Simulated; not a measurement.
## FeBiO3: parallel and opposed starts: cost of one run

PBEsol; plane-wave spin-polarised DFT, collinear, default PAW files, self-consistent single point. The cell holds 20 atoms.

This order needs a doubled cell of 20 atoms.

input.yaml reads:

```yaml
crystal:
  lattice:
    - [2.7938, 1.6130011821, 4.6223333333]
    - [-2.7938, 1.6130011821, 4.6223333333]
    - [0.0, -6.4520047282, 9.2446666666]
  atoms:
    - { symbol: Fe, position: [0.2212, 0.2212, 0.1106], spin: 4.0 }
    - { symbol: Fe, position: [0.2212, 0.2212, 0.6106], spin: -4.0 }
    - { symbol: Fe, position: [0.7212, 0.7212, 0.3606], spin: 4.0 }
[... 11 atom lines left out ...]
    - { symbol: O, position: [0.4423, 0.0233, 0.44865] }
    - { symbol: O, position: [0.4423, 0.0233, 0.94865] }
    - { symbol: O, position: [0.0233, 0.8973, 0.22115] }
    - { symbol: O, position: [0.0233, 0.8973, 0.72115] }
    - { symbol: O, position: [0.8973, 0.4423, 0.01165] }
    - { symbol: O, position: [0.8973, 0.4423, 0.51165] }
magnetization:
  spin_polarized: true
kpoints:
  mp_grid: { grid: [8, 8, 4] }
hamiltonian:
  xc: pbesol
scf:
  occupations: { method: fermi_dirac, width: 0.05 }
  lower_state_search: "off"
checkpoint:
  write: ground.run
  compress: false
  write_wavefunctions: false
  write_every: 100000
```

Run with:

```
$ dft run input.yaml --threads 8 --pin off --max-ram 15360MiB --backend cpu --events-out ev --progress --plain --runs-dir out
```

The cutoff in use is 420 eV. For reference, a run of the same kind (10 atoms, 65 k-points, 64 bands, 2,427 plane waves and two spins; 15 SCF cycles) took 24 s and 1.1 GiB on the same hardware.

Q: Estimate wall time and peak memory on 8 threads of Arm Neoverse V1, shared host.

A cutoff of 420 eV is a sphere of radius 10.5 Å⁻¹, so a cell of 250 Å³ holds about V·G³/6π² = 4,885 plane waves. Symmetry cuts the 8×8×4 mesh from 256 to 132 points. The run has 132 k-points, 128 bands, 4,863 plane waves and two spins. Taking the work of a cycle as k-points × spins × bands × plane waves, that is 8.1 times the reference, or 3.3 min at the reference's 15 cycles. The run needed 18 SCF cycles, which makes it about 3.9 min. One copy of the wavefunctions takes 2.4 GiB at 16 bytes a coefficient, against 0.3 GiB in the reference; grids, projectors and work arrays come on top. Measured: about 2.2 min, with a peak of 4.7 GiB. The run was quicker than this simple count says.

[Logs and program files are shortened in this print: banners, set-up blocks, solver, clock and traceback lines can be left out without a mark of their own.]

[Logs are printed without paths, hosts, clocks, repeated set-up lines and the standing remarks that a program may print on its own settings, such as how far it seeks lower states.]

[Hosts, paths, dates, database ids (printed as entryN), source tags and the programs' standing remarks are cut or masked in the printed files.]

[Where a cell is said to come from a database of computed structures, the database is the Materials Project.]
